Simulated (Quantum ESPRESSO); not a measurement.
# SrO: heat capacity C_V against temperature, fitted and tested on a withheld row

The database entry behind the starting cell differs from later determinations by our own check (about 0.5 % short), so it need not match the best structure at ambient conditions.

System: SrO, 1 Sr and 1 O in the cell, space group Fm-3m. Cell as run: a = 3.579, b = 3.579, c = 3.579 Å, angles 60.0, 60.0, 60.0°, 2 atoms. From the study “SrO (Fm-3m): phonons by linear response”.

Method: DFT LDA, scalar-relativistic, plane waves, PseudoDojo norm-conserving pseudopotentials (Quantum ESPRESSO 7.5). Settings shared by all rows: cutoff 84 Ry, 8×8×8 k-mesh, fixed occupations, 4×4×4 q-mesh, acoustic sum rule “simple”, DOS mesh 15×15×15. These are harmonic frequencies at zero temperature: anharmonic shifts and linewidths and thermal expansion are left out.

Harmonic thermodynamic functions per atom, summed over the density of states scaled to three modes an atom; melting is ignored.

Results; the value marked ? is withheld:

| temperature (K) | heat capacity C_V (J/mol-atom/K) |
| --- | --- |
| 0 | 0.00 |
| 50 | 4.24 |
| 100 | 12.02 |
| 200 | 19.71 |
| 300 | 22.31 |
| 400 | 23.39 |
| 500 | 23.93 |
| 600 | ? |
| 700 | 24.41 |
| 800 | 24.54 |
| 900 | 24.62 |
| 1000 | 24.68 |

**Question.** What heat capacity C_V should the row at temperature = 600 K hold? Fit a suitable law to the other rows.

**Law.** At high temperature the harmonic heat capacity approaches 3R as C_V = 3R (1 − Θ²/20T² + b/T⁴), a parabola in 1/T², with Θ the second-moment Debye temperature. Only rows above 0.85 × 3R are used. In symbols, C_V = c0 + c1 w + c2 w², w = 10⁴/T², with heat capacity C_V in J/mol-atom/K.

**Fit.** Least squares on 7 rows gives c0 = 24.9405, c1 = -26.2344 and c2 = 23.0366.

| temperature (K) | w | computed | fit | computed − fit |
| --- | --- | --- | --- | --- |
| 300 | 0.11111 | 22.31 | 22.310 | 0.000 |
| 400 | 0.0625 | 23.39 | 23.391 | -0.001 |
| 500 | 0.04 | 23.93 | 23.928 | 0.002 |
| 700 | 0.020408 | 24.41 | 24.415 | -0.005 |
| 800 | 0.015625 | 24.54 | 24.536 | 0.004 |
| 900 | 0.012346 | 24.62 | 24.620 | 0.000 |
| 1000 | 0.01 | 24.68 | 24.680 | 0.000 |

The intercept, 24.94, stands against 3R = 24.94 J/(mol K). From the linear term, Θ = √(−20 × 10⁴ c1 / c0) = 459 K.

**Prediction.** At temperature = 600 K, w = 0.027778, so the law predicts 24.230 J/mol-atom/K. The computed value is 24.23 J/mol-atom/K, within one unit of its last digit of the prediction. The row lies between fitted rows, so this is an interpolation. The miss is of the size of the rounding of the printed values.

Measured cost of this study's runs, whether or not they are used above (LDA, SrO, 2 atoms, k-mesh 8×8×8, cutoff 84 Ry), on shared hosts:

| program | run | q-mesh | hardware | wall time |
| --- | --- | --- | --- | --- |
| Quantum ESPRESSO's pw.x | SCF | – | 4 MPI ranks of Intel Xeon Platinum 8488C (Sapphire Rapids) | 5.2 s |
| Quantum ESPRESSO's ph.x | phonons by linear response | 4×4×4 | 4 MPI ranks of Intel Xeon Platinum 8488C (Sapphire Rapids) | 23 min |
| Quantum ESPRESSO's matdyn.x | phonon density of states | 4×4×4 | 1 thread of Intel Xeon Platinum 8488C (Sapphire Rapids) | 4.3 s |

Each time is that of one step. Some steps read the files of earlier runs, which need not all be listed here.

[Hosts, paths, dates, database ids (printed as entryN), source tags and the programs' standing remarks are cut or masked in the printed files.]
